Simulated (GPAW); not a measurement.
## Cost against accuracy in the optics of NaI

Settings are changed, step by step, from a base run on NaI.

Calculated with GPAW 26.7.0; DFT, PBE, plane-wave PAW (GPAW data sets), scalar-relativistic, RPA, optical limit.

**1. The structure**

Symmetry: Fm-3m, No. 225, cubic system. The conventional cell has a = 6.473 Å, b = 6.473 Å, c = 6.473 Å, α = 90.00°, β = 90.00°, γ = 90.00°. Nearest to I lie 6 Na at 3.24 Å. Nearest to Na lie 6 I at 3.24 Å. Farther neighbours and most contacts between anions are not listed.

As a file:

```
I Na
1.0
     0.00000    3.23640    3.23640
     3.23640    0.00000    3.23640
     3.23640    3.23640    0.00000
I Na
1 1
Direct
  0.50000 0.50000 0.50000
  0.00000 0.00000 0.00000
```

**2. Ground state**

First the ground state: is it a metal or has it a gap?

This step: DFT, PBE, plane-wave PAW (GPAW data sets), scalar-relativistic, ground state (GPAW 26.7.0).

File gs.py:

```python
from ase import Atoms
from ase.dft.bandgap import bandgap
from gpaw import GPAW, PW, FermiDirac

atoms = Atoms(['I', 'Na'],
              cell=[[0.000000000000, 3.236400000000, 3.236400000000],
                    [3.236400000000, 0.000000000000, 3.236400000000],
                    [3.236400000000, 3.236400000000, 0.000000000000]],
              scaled_positions=[[0.500000000000, 0.500000000000, 0.500000000000],
                                [0.000000000000, 0.000000000000, 0.000000000000]],
              pbc=[True, True, True])
atoms.calc = GPAW(mode=PW(500), xc='PBE', kpts={'size': (6, 6, 6), 'gamma': True},
                  occupations=FermiDirac(0.05), maxiter=150, txt='gs.txt')
print('energy (eV)', atoms.get_potential_energy())
print('Fermi level (eV)', atoms.calc.get_fermi_level())
print('valence electrons', atoms.calc.get_number_of_electrons())
print('gap (eV)', bandgap(atoms.calc, output=None)[0])
print('direct gap (eV)', bandgap(atoms.calc, direct=True, output=None)[0])
atoms.calc.write('gs.gpw')
```

Launch:

```sh
> OMP_NUM_THREADS=1 python gs.py
```

Numbers of over 12 decimals in the logs are rounded to 6 here.

The program printed:

```text
__  _  _
 | _ |_)|_||  |
 |__||  | ||/\| - 26.7.0

Versions:
  Python: 3.12.14
  ASE:    3.29.0
  Numpy:  2.5.5
  Scipy:  1.18.1
  Libxc:  7.0.0

Input parameters:
  mode=PW(ecut=500.0),
  kpts=MonkhorstPack(size=(6, 6, 6), gamma=True),
  maxiter=150,
  occupations=Occupations(name='fermi-dirac', width=0.05, fixmagmom=False),
  xc=XC(name='PBE')

Diagonalizing LCAO Hamiltonian
Converting LCAO to pw mode

[...]
|          1 |       -21.739 |     2.000 |
|          2 |       -21.739 |     2.000 |
[...]
|          9 |        12.404 |     0.000 |
|         10 |        12.404 |     0.000 |

Gap: 3.658 eV
Transition (v -> c):
  (s=0, k=0, n=6, [0.00, 0.00, 0.00]) -> (s=0, k=0, n=7, [0.00, 0.00, 0.00])
No difference between direct/indirect transitions

--- standard output ---
energy (eV) -5.386203
Fermi level (eV) 2.344838
valence electrons 14.0
gap (eV) 3.658056
direct gap (eV) 3.658056
[key lines of the parts left out:]
Converged in 8 steps
Free energy:      -5.386203
dipole moment: (-6.042650, -6.042650, -6.042650)  # |e|*Ang
```

Run time: 4.8 s. Hardware: 1 thread of Arm Neoverse V2, shared host; peak memory 0.14 GiB.

Numbers from this step:

| Property | Result |
| --- | --- |
| energy | -5.386 eV |
| Fermi energy | 2.345 eV |
| gap on the k-mesh | 3.658 eV |
| direct gap on the mesh | 3.658 eV |
| electrons | 14 |

There is a gap, 3.66 eV on this mesh (points off the mesh can give less), so no carriers' term is needed.

**3. Bands for the response**

The response needs many more empty bands than the density does.

This step: DFT, PBE, plane-wave PAW (GPAW data sets), scalar-relativistic, bands at fixed density (GPAW 26.7.0).

File nscf.py:

```python
from ase.dft.bandgap import bandgap
from gpaw import GPAW, FermiDirac

calc = GPAW('gs.gpw').fixed_density(kpts={'size': (9, 9, 9), 'gamma': True}, nbands=47, convergence={'bands': 41},
                                    occupations=FermiDirac(0.001), txt='nscf.txt')
print('gap (eV)', bandgap(calc, output=None)[0])
print('direct gap (eV)', bandgap(calc, direct=True, output=None)[0])
print('top band over the Fermi level (eV)', min(calc.get_eigenvalues(kpt=k)[40] for k in range(len(calc.get_ibz_k_points()))) - calc.get_fermi_level())
calc.write('full.gpw', mode='all')
```

Launch:

```sh
> OMP_NUM_THREADS=1 python nscf.py
```

The program printed:

```text
Diagonalizing LCAO Hamiltonian
Converting LCAO to pw mode
convergence criteria:
- Maximum integral of absolute [eigenst]ate change: 4e-08 eV^2 / valence electron
maximum number of iterations: 150

SCF iterations
|iter     |      energy | eigst |  dens |
|iter:   1||             | +3.82 |       |
|iter:   2||             | +2.42 |       |
|iter:   3||             | +1.41 |       |
[...]
|iter:  13||             | -6.86 |       |
|iter:  14||             | -7.37 |       |
|iter:  15||             | -7.83c|       |
SCF steps: 15
  __  _  _
 | _ |_)|_||  |
 |__||  | ||/\| - 26.7.0

Versions:
  Python: 3.12.14
  ASE:    3.29.0
  Numpy:  2.5.5
  Scipy:  1.18.1
  Libxc:  7.0.0

Input parameters:
  mode=PW(ecut=500.0),
  convergence={'bands': 41},
  gpts=array([24, 24, 24]),
  kpts=MonkhorstPack(size=(9, 9, 9), gamma=True),
  maxiter=150,
  nbands=47,
  occupations=Occupations(name='fermi-dirac', width=0.001, fixmagmom=False),
  parallel={},
  xc=XC(name='PBE')

--- standard output ---
gap (eV) 3.658056
direct gap (eV) 3.658056
top band over the Fermi level (eV) 31.205169
```

The job ended after 56 s (1 thread; peak memory 0.2 GiB).

**4. Dielectric function, RPA**

Local fields let the induced charge screen the field inside the cell, which as a rule lowers ε, most along directions where the density is uneven.

This step: DFT, PBE, plane-wave PAW (GPAW data sets), scalar-relativistic, RPA, optical limit (GPAW 26.7.0).

File df.py:

```python
from gpaw.response.df import DielectricFunction

df = DielectricFunction('full.gpw', frequencies={'type': 'nonlinear', 'domega0': 0.03, 'omega2': 8},
                        ecut=60,
                        eta=0.2,
                        nbands=41,
                        txt='df.txt')
for direction in ['x']:
    df.get_dielectric_function(xc='RPA', direction=direction, filename=f'df_{direction}.csv')
```

Launch:

```sh
> OMP_NUM_THREADS=1 python df.py
```

The program printed:

```text
Using integrator: PointIntegrator
NonLinearFrequencyDescriptor(from 0.000 to 58.501 eV, 485 points)
Nonperiodic BCs:  [False False False]
Using integrator: PointIntegrator
NonLinearFrequencyDescriptor(from 0.000 to 58.501 eV, 485 points)
Nonperiodic BCs:  [False False False]

Calculating chi0 body with:
    Ground state adapter containing:
    Number of spins: 1
    Number of kpoints: 729
    Number of irreducible kpoints: 35
    Number of completely occupied states: 7
    Number of partially occupied states: 7

    Linear response parametrization:
    q_c: [0.0, 0.0, 0.0]
[...]
Calculating chi0 optical extensions with:
    Ground state adapter containing:
    Number of spins: 1
    Number of kpoints: 729
    Number of irreducible kpoints: 35
    Number of completely occupied states: 7
    Number of partially occupied states: 7

    Linear response parametrization:
    Number of frequency points: 485
    Planewave cutoff: 60.0
    Number of bands: 41
    Number of planewaves: 65
    Broadening (eta): 0.2
Integrating chi0 head and wings.

Symmetries of q_c:
    Direct symmetries (Uq -> q): 48
    Indirect symmetries (TUq -> q): 0
In total 48 allowed symmetries.

35 groups of equivalent kpoints. 95.198903% reduction.

Integral kind: spectral function wings
```

The job ended after 7.3 s (1 thread; peak memory 0.3 GiB).

This step gave:

| Item | Value |
| --- | --- |
| electronic dielectric constant ε∞, mean over x, y and z (by symmetry where fewer were run) | 3.039 |
| main peak of Im epsilon, first axis | 5.863 eV |
| centre of weight of the strongest loss peak in the window | 14.01 eV |

Values under the direct gap are tails of Lorentzian lines. Table of Im ε, E ∥ x by photon energy; read off at these points:

```tsv
photon energy (eV)	Im ε, E ∥ x
0.00	0
0.50	0.00855
1.00	0.0179
1.50	0.0290
2.00	0.0435
2.50	0.0649
3.00	0.104
3.50	0.230
4.00	0.590
4.50	0.877
5.00	1.66
5.50	2.93
5.87	4.63
6.00	4.51
6.50	3.96
7.00	3.06
7.50	3.12
8.00	3.08
8.27	3.37
8.50	3.26
9.00	2.72
9.50	2.44
10.00	1.83
10.50	1.85
11.00	1.25
11.50	1.07
12.00	0.800
12.50	0.761
13.00	0.727
13.50	0.476
14.00	0.663
14.50	0.502
15.00	0.578
15.50	0.577
16.00	0.569
16.50	0.520
17.00	0.464
17.50	0.441
18.00	0.393
18.50	0.413
19.00	0.329
19.50	0.300
20.00	0.282
20.50	0.260
21.00	0.310
21.50	0.301
```

The Im ε, E ∥ x has its highest peak at 5.87 eV. 

**5. ALDA kernel**

ALDA on top of RPA lets exchange and correlation respond too.

This step: DFT, PBE, plane-wave PAW (GPAW data sets), scalar-relativistic, linear-response TDDFT with the ALDA kernel, optical limit (GPAW 26.7.0).

Edit df.py of step 4 so:

```diff
@@ -8,2 +8,2 @@
 for direction in ['x']:
-    df.get_dielectric_function(xc='RPA', direction=direction, filename=f'df_{direction}.csv')
+    df.get_dielectric_function(xc='ALDA', direction=direction, filename=f'df_{direction}.csv')
```

Launch:

```sh
> OMP_NUM_THREADS=1 python df.py
```

The program printed:

```text
Using integrator: PointIntegrator
NonLinearFrequencyDescriptor(from 0.000 to 58.501 eV, 485 points)
Nonperiodic BCs:  [False False False]
Using integrator: PointIntegrator
NonLinearFrequencyDescriptor(from 0.000 to 58.501 eV, 485 points)
Nonperiodic BCs:  [False False False]

Calculating chi0 body with:
    Ground state adapter containing:
    Number of spins: 1
    Number of kpoints: 729
    Number of irreducible kpoints: 35
    Number of completely occupied states: 7
    Number of partially occupied states: 7

    Linear response parametrization:
    q_c: [0.0, 0.0, 0.0]
[...]
Calculating chi0 optical extensions with:
    Ground state adapter containing:
    Number of spins: 1
    Number of kpoints: 729
    Number of irreducible kpoints: 35
    Number of completely occupied states: 7
    Number of partially occupied states: 7

    Linear response parametrization:
    Number of frequency points: 485
    Planewave cutoff: 60.0
    Number of bands: 41
    Number of planewaves: 65
    Broadening (eta): 0.2
Integrating chi0 head and wings.

Symmetries of q_c:
    Direct symmetries (Uq -> q): 48
    Indirect symmetries (TUq -> q): 0
In total 48 allowed symmetries.

35 groups of equivalent kpoints. 95.198903% reduction.

Integral kind: spectral function wings
```

It took 9 s on 1 thread; peak memory 0.76 GiB.

Numbers from this step:

| Quantity | Value |
| --- | --- |
| electronic dielectric constant ε∞, mean over x, y and z (by symmetry where fewer were run) | 3.298 |
| main peak of Im epsilon, first axis | 5.776 eV |
| centre of weight of the strongest loss peak in the window | 14.24 eV |

The runs together. Im ε against photon energy; read off at these points:

```tsv
photon energy (eV)	base run	ALDA kernel
0.0	0	0
1.0	0.0179	0.0217
2.0	0.0435	0.0533
3.0	0.104	0.129
4.0	0.590	0.756
5.0	1.66	2.31
5.8	4.57	5.92
5.9	4.61	5.65
6.0	4.51	5.32
7.0	3.06	3.31
8.0	3.08	3.49
8.3	3.36	3.71
9.0	2.72	2.82
10.0	1.83	1.89
11.0	1.25	1.12
12.0	0.800	0.774
13.0	0.727	0.686
14.0	0.663	0.669
15.0	0.578	0.602
16.0	0.569	0.507
17.0	0.464	0.403
18.0	0.393	0.345
19.0	0.329	0.271
20.0	0.282	0.238
21.0	0.310	0.267
```

ε∞ goes from 3.04 to 3.30, the main peak goes from 5.86 to 5.78 eV and the centre of weight of the strongest loss peak goes from 14.0 to 14.2 eV, at about the same cost with the bands' step included (this step alone took 9 s, against 7.3 s).

**6. What came out**

```json
{"electronic dielectric constant ε∞, mean over x, y and z (by symmetry where fewer were run) (RPA)": "3.04", "main peak of Im epsilon, first axis": "5.86 eV", "centre of weight of the strongest loss peak in the window, first axis": "14.0 eV"}
```

In words: ε∞ moves in “ALDA kernel” (+9 %). On the mesh the gap is 3.66 eV and the least direct gap 3.66 eV. In the base spectrum excitons and phonon-assisted transitions are missing; PBE gaps are as a rule too small, which pulls the onset down and ε∞ up. Spin-orbit coupling is left out although heavy atoms are present. The sum runs over mesh points, so small or evenly spaced maxima can still be ripples of the mesh.

[Machine, clock and banner lines and Python warnings are left out of the logs.]

[Logs are printed without paths, hosts, clocks, repeated set-up lines and the standing remarks that a program may print on its own settings, such as how far it seeks lower states.]

[Hosts, paths, dates, database ids (printed as entryN), source tags and the programs' standing remarks are cut or masked in the printed files.]
